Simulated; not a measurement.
# Preparing Li2TeO3 (C2/m) as a host crystal, part 2 of 3

Aim: the runs on the perfect crystal Li2TeO3 (C2/m) that a defect calculation needs first.

Plane-wave PAW DFT, LDA; single point of the host's primitive cell on a dense mesh (the session's first sound run).

So far: The structure; Primitive cell on a dense mesh; Self-consistent run.

## (4) Defect free supercell relaxed from its symmetric sites

This cell, the one that will hold the defects, is built from the relaxed host. Its coarser k-points can move the atoms a little, so it is relaxed from the symmetric sites, as the reference for the test of stability.

This step: plane-wave PAW DFT, LDA; relaxation of the defect-free supercell from its symmetric sites.

pristine.symmetric/input.yaml

```yaml
crystal:
  lattice:
    - [-0.9960535404, 9.516280094, 13.1484130023]
    - [7.4261678627, 0.0, 26.287626999]
    - [9.4182749435, 19.0325601879, -0.0091990056]
  atoms:
    - { symbol: Li, position: [0.348792303, 0.3594849703, 0.2467567086] }
    - { symbol: Li, position: [0.348792303, 0.3594849703, 0.4967567086] }
    - { symbol: Li, position: [0.848792303, 0.1094849703, 0.2467567086] }
    - { symbol: Li, position: [0.848792303, 0.1094849703, 0.4967567086] }
    - { symbol: Li, position: [0.0064865828, 0.0306378304, 0.0756038485] }
    - { symbol: Li, position: [0.0064865828, 0.0306378304, 0.3256038485] }
    - { symbol: Li, position: [0.5064865828, 0.2806378304, 0.0756038485] }
    - { symbol: Li, position: [0.5064865828, 0.2806378304, 0.3256038485] }
    - { symbol: Li, position: [0.4935134172, 0.2193621696, 0.1743961515] }
    - { symbol: Li, position: [0.4935134172, 0.2193621696, 0.4243961515] }
    - { symbol: Li, position: [0.9935134172, 0.4693621696, 0.1743961515] }
    - { symbol: Li, position: [0.9935134172, 0.4693621696, 0.4243961515] }
    - { symbol: Li, position: [0.151207697, 0.3905150297, 0.0032432914] }
    - { symbol: Li, position: [0.151207697, 0.3905150297, 0.2532432914] }
    - { symbol: Li, position: [0.651207697, 0.1405150297, 0.0032432914] }
    - { symbol: Li, position: [0.651207697, 0.1405150297, 0.2532432914] }
    - { symbol: Te, position: [0.2141941148, 0.4756114554, 0.1429029426] }
    - { symbol: Te, position: [0.2141941148, 0.4756114554, 0.3929029426] }
    - { symbol: Te, position: [0.7141941148, 0.2256114554, 0.1429029426] }
    - { symbol: Te, position: [0.7141941148, 0.2256114554, 0.3929029426] }
    - { symbol: Te, position: [0.2858058852, 0.2743885446, 0.1070970574] }
    - { symbol: Te, position: [0.2858058852, 0.2743885446, 0.3570970574] }
    - { symbol: Te, position: [0.7858058852, 0.0243885446, 0.1070970574] }
    - { symbol: Te, position: [0.7858058852, 0.0243885446, 0.3570970574] }
    - { symbol: O, position: [0.0971596319, 0.3784254132, 0.201420184] }
    - { symbol: O, position: [0.0971596319, 0.3784254132, 0.451420184] }
    - { symbol: O, position: [0.5971596319, 0.1284254132, 0.201420184] }
    - { symbol: O, position: [0.5971596319, 0.1284254132, 0.451420184] }
    - { symbol: O, position: [0.4028403681, 0.3715745868, 0.048579816] }
    - { symbol: O, position: [0.4028403681, 0.3715745868, 0.298579816] }
[... 156 atom lines left out ...]
    - { symbol: O, position: [0.711050995, 0.6844051277, 0.7191634168] }
    - { symbol: O, position: [0.711050995, 0.6844051277, 0.9691634168] }
    - { symbol: O, position: [0.4383268336, 0.740905958, 0.6055254975] }
    - { symbol: O, position: [0.4383268336, 0.740905958, 0.8555254975] }
    - { symbol: O, position: [0.9383268336, 0.990905958, 0.6055254975] }
    - { symbol: O, position: [0.9383268336, 0.990905958, 0.8555254975] }
basis:
  ecutwfc: 420
  xc_grid: 2
hamiltonian:
  xc: lda
kpoints:
  mp_grid: { grid: [1, 1, 1] }
scf:
  occupations: { method: fermi_dirac, width: 0.01 }
  max_iter: 80
output:
  forces: true
relax:
  f_tol: 0.01
  max_steps: 60
  escape_saddle: false
checkpoint:
  write: "../pristine.symmetric.run"
  compress: false
  write_wavefunctions: false
  write_every: 100000
```

Started as:

```sh
$ dft run input.yaml --threads 4 --pin off --max-ram 15073MiB --backend cpu --events-out ev --progress --plain --runs-dir out
```

Numbers of over 12 decimals in the logs are rounded to 6 here.

The program printed:

```text
[... repeated set-up lines and file paths are left out, and long positions are rounded to six places ...]
[...]
Crystal: 192 atoms, lattice volume = 4713.459 Å³
Basis set: ecut = 420 eV, 92127 PW (Γ), exchange–correlation on 240×384×288 points (8 copies of the dense FFT grid, shifted against one another)
Bands: 832, of which v1, the nominal top of the filled ones, is band 640 counted from 1 (639 counted from 0)
Symmetry: 32 space group operations
[...]
k-points: 1
[...]
SCF iter   1: F=—  HF=-284758.530010 eV  |F-HF|=—  |Δ(HF+E_count)|=         —  Δρ=1.04e-2  dr2=4.64e0  ethr=1.77e-3  ⟨swp⟩=7.0  Hψ=3613  notcnv=0  defer=57
[...]
SCF iter   8: F=-284757.117269 eV  HF=-284757.117269 eV  |F-HF|=1.25e-7  |Δ(HF+E_count)|=   2.43e-6  Δρ=2.06e-6  dr2=2.77e-7  ethr=1.95e-10  ⟨swp⟩=4.0  Hψ=1893  notcnv=0
SCF 1 converged in 8 iterations: F = -284757.117269 eV  dr2 = 2.77e-7
[...]
relax step   1: F+E_penalty+E_count = -284757.11726922 eV  Δ(F+E_penalty+E_count) = +0.000e0 eV  max|allowed force component| = 1.571e-3 eV/Å  Δτ_max = 0.0000 Å  (8 SCF iters, dr2 threshold 2.50e-6 eV, accepted)
[...]
iter 1 solved again at ethr=2.14e-11 eV; its pass at ethr=3.10e-3 eV (dr2=2.74e-7 eV) is discarded
[...]
SCF iter   3: F=-284757.117269 eV  HF=-284757.117269 eV  |F-HF|=1.75e-8  |Δ(HF+E_count)|=   6.62e-8  Δρ=6.77e-7  dr2=1.96e-8  ethr=7.81e-12  ⟨swp⟩=3.0  Hψ=1892  notcnv=0
SCF 2 converged in 3 iterations: F = -284757.117269 eV  dr2 = 1.96e-8
relax step   2: F+E_penalty+E_count = -284757.11726923 eV  Δ(F+E_penalty+E_count) = -9.022e-9 eV  max|allowed force component| = 1.571e-3 eV/Å  Δτ_max = 0.0000 Å  (3 SCF iters, accepted)
SCF converged after 3 iterations
Free energy (F): -284757.117269 eV
[...]
Internal energy: -284757.117269 eV  (E = F + TS)
E sigma→0 (E₀):  -284757.117269 eV
Fermi energy:    1.532502 eV
[...]
--- Forces (eV/Å), atoms counted from 1 ---
  atom   1  Li    -0.00030281     0.00027304    -0.00022797
  atom   2  Li    -0.00030281     0.00027304    -0.00022797
  atom   3  Li    -0.00030281     0.00027304    -0.00022797
  atom   4  Li    -0.00030281     0.00027304    -0.00022797
  atom   5  Li    -0.00027455    -0.00025344    -0.00025100
  atom   6  Li    -0.00027455    -0.00025344    -0.00025100
  atom   7  Li    -0.00027455    -0.00025344    -0.00025100
  atom   8  Li    -0.00027455    -0.00025344    -0.00025100
  atom   9  Li     0.00027455     0.00025344     0.00025100
  atom  10  Li     0.00027455     0.00025344     0.00025100
  atom  11  Li     0.00027455     0.00025344     0.00025100
  atom  12  Li     0.00027455     0.00025344     0.00025100
  atom  13  Li     0.00030281    -0.00027304     0.00022797
  atom  14  Li     0.00030281    -0.00027304     0.00022797
  atom  15  Li     0.00030281    -0.00027304     0.00022797
  atom  16  Li     0.00030281    -0.00027304     0.00022797
  atom  17  Te     0.00145210    -0.00003947    -0.00039118
  atom  18  Te     0.00145210    -0.00003947    -0.00039118
  atom  19  Te     0.00145210    -0.00003947    -0.00039118
  atom  20  Te     0.00145210    -0.00003947    -0.00039118
  atom  21  Te    -0.00145210     0.00003947     0.00039118
  atom  22  Te    -0.00145210     0.00003947     0.00039118
  atom  23  Te    -0.00145210     0.00003947     0.00039118
  atom  24  Te    -0.00145210     0.00003947     0.00039118
  atom  25  O      0.00157112     0.00000584    -0.00053297
  atom  26  O      0.00157112     0.00000584    -0.00053297
  atom  27  O      0.00157112     0.00000584    -0.00053297
  atom  28  O      0.00157112     0.00000584    -0.00053297
  atom  29  O     -0.00157112    -0.00000584     0.00053297
  atom  30  O     -0.00157112    -0.00000584     0.00053297
  atom  31  O     -0.00157112    -0.00000584     0.00053297
  atom  32  O     -0.00157112    -0.00000584     0.00053297
  atom  33  O      0.00043757    -0.00010914     0.00036152
  atom  34  O      0.00043757    -0.00010914     0.00036152
  atom  35  O      0.00043757    -0.00010914     0.00036152
  atom  36  O      0.00043757    -0.00010914     0.00036152
  atom  37  O     -0.00037284    -0.00021291    -0.00047842
  atom  38  O     -0.00037284    -0.00021291    -0.00047842
  atom  39  O     -0.00037284    -0.00021291    -0.00047842
  atom  40  O     -0.00037284    -0.00021291    -0.00047842
[...]
atom 181  O     -0.00037284    -0.00021291    -0.00047842
  atom 182  O     -0.00037284    -0.00021291    -0.00047842
  atom 183  O     -0.00037284    -0.00021291    -0.00047842
  atom 184  O     -0.00037284    -0.00021291    -0.00047842
  atom 185  O      0.00037284     0.00021291     0.00047842
  atom 186  O      0.00037284     0.00021291     0.00047842
  atom 187  O      0.00037284     0.00021291     0.00047842
  atom 188  O      0.00037284     0.00021291     0.00047842
  atom 189  O     -0.00043757     0.00010914    -0.00036152
  atom 190  O     -0.00043757     0.00010914    -0.00036152
  atom 191  O     -0.00043757     0.00010914    -0.00036152
  atom 192  O     -0.00043757     0.00010914    -0.00036152
  max |Σ_I F_I| component: 7.37e-18 eV/Å
--- Relaxed structure (2 steps of the walk, 2 accepted, 0 SCFs on fresh bases) ---
  F+E_penalty+E_count = -284757.11726923 eV   max|allowed force component| = 1.571e-3 eV/Å
  atoms:
    - { symbol: Li, position: [0.348792, 0.359485, 0.246757] }
    - { symbol: Li, position: [0.348792, 0.359485, 0.496757] }
    - { symbol: Li, position: [0.848792, 0.109485, 0.246757] }
    - { symbol: Li, position: [0.848792, 0.109485, 0.496757] }
    - { symbol: Li, position: [0.006487, 0.030638, 0.075604] }
    - { symbol: Li, position: [0.006487, 0.030638, 0.325604] }
    - { symbol: Li, position: [0.5064865828, 0.2806378304, 0.075604] }
    - { symbol: Li, position: [0.5064865828, 0.280638, 0.3256038485] }
    - { symbol: Li, position: [0.4935134172, 0.219362, 0.174396] }
    - { symbol: Li, position: [0.493513, 0.219362, 0.4243961515] }
    - { symbol: Li, position: [0.9935134172, 0.4693621696, 0.174396] }
    - { symbol: Li, position: [0.993513, 0.469362, 0.424396] }
    - { symbol: Li, position: [0.151208, 0.390515, 0.003243] }
    - { symbol: Li, position: [0.151208, 0.3905150297, 0.2532432914] }
    - { symbol: Li, position: [0.651207697, 0.140515, 0.003243] }
    - { symbol: Li, position: [0.651207697, 0.140515, 0.2532432914] }
    - { symbol: Te, position: [0.214194, 0.475611, 0.1429029426] }
    - { symbol: Te, position: [0.214194, 0.475611, 0.3929029426] }
    - { symbol: Te, position: [0.714194, 0.225611, 0.142903] }
    - { symbol: Te, position: [0.7141941148, 0.225611, 0.392903] }
    - { symbol: Te, position: [0.2858058852, 0.274389, 0.1070970574] }
    - { symbol: Te, position: [0.285806, 0.274389, 0.3570970574] }
    - { symbol: Te, position: [0.7858058852, 0.024389, 0.107097] }
    - { symbol: Te, position: [0.7858058852, 0.024389, 0.3570970574] }
    - { symbol: O, position: [0.097160, 0.378425, 0.201420] }
    - { symbol: O, position: [0.097160, 0.3784254132, 0.451420] }
    - { symbol: O, position: [0.597160, 0.128425, 0.201420] }
    - { symbol: O, position: [0.597160, 0.128425, 0.451420] }
    - { symbol: O, position: [0.402840, 0.3715745868, 0.048580] }
    - { symbol: O, position: [0.402840, 0.371575, 0.298580] }
    - { symbol: O, position: [0.902840, 0.1215745868, 0.048580] }
    - { symbol: O, position: [0.902840, 0.121575, 0.298580] }
    - { symbol: O, position: [0.061673, 0.009094, 0.144475] }
    - { symbol: O, position: [0.061673, 0.009094, 0.3944745025] }
    - { symbol: O, position: [0.561673, 0.259094, 0.1444745025] }
    - { symbol: O, position: [0.561673, 0.259094, 0.3944745025] }
    - { symbol: O, position: [0.288949, 0.315595, 0.030837] }
    - { symbol: O, position: [0.288949, 0.315595, 0.280837] }
    - { symbol: O, position: [0.788949, 0.065595, 0.030837] }
    - { symbol: O, position: [0.788949, 0.0655948723, 0.2808365832] }
    - { symbol: O, position: [0.211051, 0.434405, 0.219163] }
    - { symbol: O, position: [0.211051, 0.4344051277, 0.4691634168] }
    - { symbol: O, position: [0.711051, 0.184405, 0.219163] }
    - { symbol: O, position: [0.711051, 0.184405, 0.469163] }
    - { symbol: O, position: [0.438327, 0.240905958, 0.105525] }
    - { symbol: O, position: [0.438327, 0.240906, 0.355525] }
    - { symbol: O, position: [0.938327, 0.490906, 0.105525] }
    - { symbol: O, position: [0.938327, 0.490906, 0.355525] }
    - { symbol: Li, position: [0.348792, 0.3594849703, 0.746757] }
    - { symbol: Li, position: [0.348792, 0.359485, 0.996757] }
    - { symbol: Li, position: [0.848792, 0.109485, 0.746757] }
    - { symbol: Li, position: [0.848792, 0.109485, 0.996757] }
    - { symbol: Li, position: [0.006487, 0.030638, 0.5756038485] }
    - { symbol: Li, position: [0.006487, 0.030638, 0.8256038485] }
    - { symbol: Li, position: [0.506487, 0.280638, 0.5756038485] }
    - { symbol: Li, position: [0.506487, 0.2806378304, 0.825604] }
    - { symbol: Li, position: [0.493513, 0.219362, 0.674396] }
    - { symbol: Li, position: [0.493513, 0.219362, 0.9243961515] }
    - { symbol: Li, position: [0.9935134172, 0.469362, 0.674396] }
    - { symbol: Li, position: [0.993513, 0.469362, 0.9243961515] }
    - { symbol: Li, position: [0.151208, 0.3905150297, 0.503243] }
    - { symbol: Li, position: [0.151208, 0.3905150297, 0.753243] }
    - { symbol: Li, position: [0.651208, 0.140515, 0.503243] }
    - { symbol: Li, position: [0.651208, 0.140515, 0.7532432914] }
    - { symbol: Te, position: [0.214194, 0.475611, 0.642903] }
    - { symbol: Te, position: [0.214194, 0.475611, 0.892903] }
    - { symbol: Te, position: [0.714194, 0.225611, 0.642903] }
    - { symbol: Te, position: [0.714194, 0.225611, 0.892903] }
    - { symbol: Te, position: [0.285806, 0.274389, 0.607097] }
    - { symbol: Te, position: [0.285806, 0.274389, 0.8570970574] }
    - { symbol: Te, position: [0.785806, 0.024389, 0.6070970574] }
    - { symbol: Te, position: [0.785806, 0.024389, 0.857097] }
    - { symbol: O, position: [0.097160, 0.378425, 0.701420] }
    - { symbol: O, position: [0.097160, 0.3784254132, 0.951420] }
    - { symbol: O, position: [0.597160, 0.128425, 0.701420] }
    - { symbol: O, position: [0.597160, 0.128425, 0.951420] }
    - { symbol: O, position: [0.4028403681, 0.371575, 0.548580] }
    - { symbol: O, position: [0.402840, 0.371575, 0.798580] }
    - { symbol: O, position: [0.9028403681, 0.121575, 0.548580] }
    - { symbol: O, position: [0.902840, 0.121575, 0.798580] }
    - { symbol: O, position: [0.061673, 0.009094042, 0.6444745025] }
    - { symbol: O, position: [0.061673, 0.009094, 0.894475] }
    - { symbol: O, position: [0.561673, 0.259094, 0.6444745025] }
    - { symbol: O, position: [0.5616731664, 0.259094, 0.894475] }
    - { symbol: O, position: [0.288949, 0.3155948723, 0.530837] }
    - { symbol: O, position: [0.288949005, 0.315595, 0.780837] }
    - { symbol: O, position: [0.788949, 0.0655948723, 0.530837] }
    - { symbol: O, position: [0.788949, 0.065595, 0.780837] }
[...]
- { symbol: Li, position: [0.348792303, 0.859485, 0.246757] }
    - { symbol: Li, position: [0.348792, 0.859485, 0.496757] }
    - { symbol: Li, position: [0.848792, 0.6094849703, 0.246757] }
    - { symbol: Li, position: [0.848792, 0.6094849703, 0.496757] }
    - { symbol: Li, position: [0.006487, 0.5306378304, 0.075604] }
    - { symbol: Li, position: [0.006487, 0.5306378304, 0.3256038485] }
    - { symbol: Li, position: [0.506487, 0.7806378304, 0.075604] }
    - { symbol: Li, position: [0.506487, 0.780638, 0.325604] }
[...]
- { symbol: Te, position: [0.214194, 0.975611, 0.142903] }
    - { symbol: Te, position: [0.214194, 0.975611, 0.392903] }
    - { symbol: Te, position: [0.714194, 0.725611, 0.142903] }
    - { symbol: Te, position: [0.714194, 0.725611, 0.392903] }
    - { symbol: Te, position: [0.285806, 0.774389, 0.107097] }
    - { symbol: Te, position: [0.285806, 0.774389, 0.357097] }
    - { symbol: Te, position: [0.785806, 0.524389, 0.107097] }
    - { symbol: Te, position: [0.7858058852, 0.524389, 0.357097] }
[...]
- { symbol: Li, position: [0.006487, 0.530638, 0.575604] }
    - { symbol: Li, position: [0.006487, 0.530638, 0.8256038485] }
    - { symbol: Li, position: [0.506487, 0.7806378304, 0.575604] }
    - { symbol: Li, position: [0.506487, 0.780638, 0.825604] }
    - { symbol: Li, position: [0.493513, 0.719362, 0.6743961515] }
    - { symbol: Li, position: [0.493513, 0.7193621696, 0.924396] }
    - { symbol: Li, position: [0.993513, 0.969362, 0.6743961515] }
    - { symbol: Li, position: [0.993513, 0.969362, 0.924396] }
    - { symbol: Li, position: [0.151208, 0.890515, 0.5032432914] }
    - { symbol: Li, position: [0.151208, 0.8905150297, 0.7532432914] }
    - { symbol: Li, position: [0.651208, 0.6405150297, 0.5032432914] }
    - { symbol: Li, position: [0.651208, 0.640515, 0.753243] }
    - { symbol: Te, position: [0.214194, 0.975611, 0.6429029426] }
    - { symbol: Te, position: [0.214194, 0.975611, 0.892903] }
    - { symbol: Te, position: [0.714194, 0.725611, 0.642903] }
    - { symbol: Te, position: [0.714194, 0.725611, 0.892903] }
    - { symbol: Te, position: [0.285806, 0.774389, 0.6070970574] }
    - { symbol: Te, position: [0.285806, 0.774389, 0.857097] }
    - { symbol: Te, position: [0.785806, 0.524389, 0.6070970574] }
    - { symbol: Te, position: [0.7858058852, 0.524389, 0.857097] }
[...]
- { symbol: O, position: [0.288949005, 0.815595, 0.530837] }
    - { symbol: O, position: [0.288949, 0.815595, 0.780837] }
    - { symbol: O, position: [0.788949, 0.565595, 0.530837] }
    - { symbol: O, position: [0.788949, 0.565595, 0.780837] }
    - { symbol: O, position: [0.211051, 0.934405, 0.719163] }
    - { symbol: O, position: [0.211051, 0.9344051277, 0.9691634168] }
    - { symbol: O, position: [0.711051, 0.684405, 0.719163] }
    - { symbol: O, position: [0.711051, 0.684405, 0.969163] }
    - { symbol: O, position: [0.4383268336, 0.740905958, 0.6055254975] }
    - { symbol: O, position: [0.438327, 0.740906, 0.8555254975] }
    - { symbol: O, position: [0.938327, 0.990906, 0.6055254975] }
    - { symbol: O, position: [0.938327, 0.990905958, 0.855525] }
```

Run time: 3.1 min. Hardware: 4 threads of Arm Neoverse V1, shared host; peak memory 8.3 GiB.

No atom moved by 0.005 Å in the relaxation.

(Continued in part 3 of 3.)

[Logs are printed without paths, hosts, clocks, repeated set-up lines and the standing remarks that a program may print on its own settings, such as how far it seeks lower states.]

[Hosts, paths, dates, database ids (printed as entryN), source tags and the programs' standing remarks are cut or masked in the printed files.]

[Runs of the host that timed out are not shown.]

[For some hosts the program warned that the k-mesh of the response run may be too coarse for force constants and the static dielectric constant; such warnings are not always shown.]
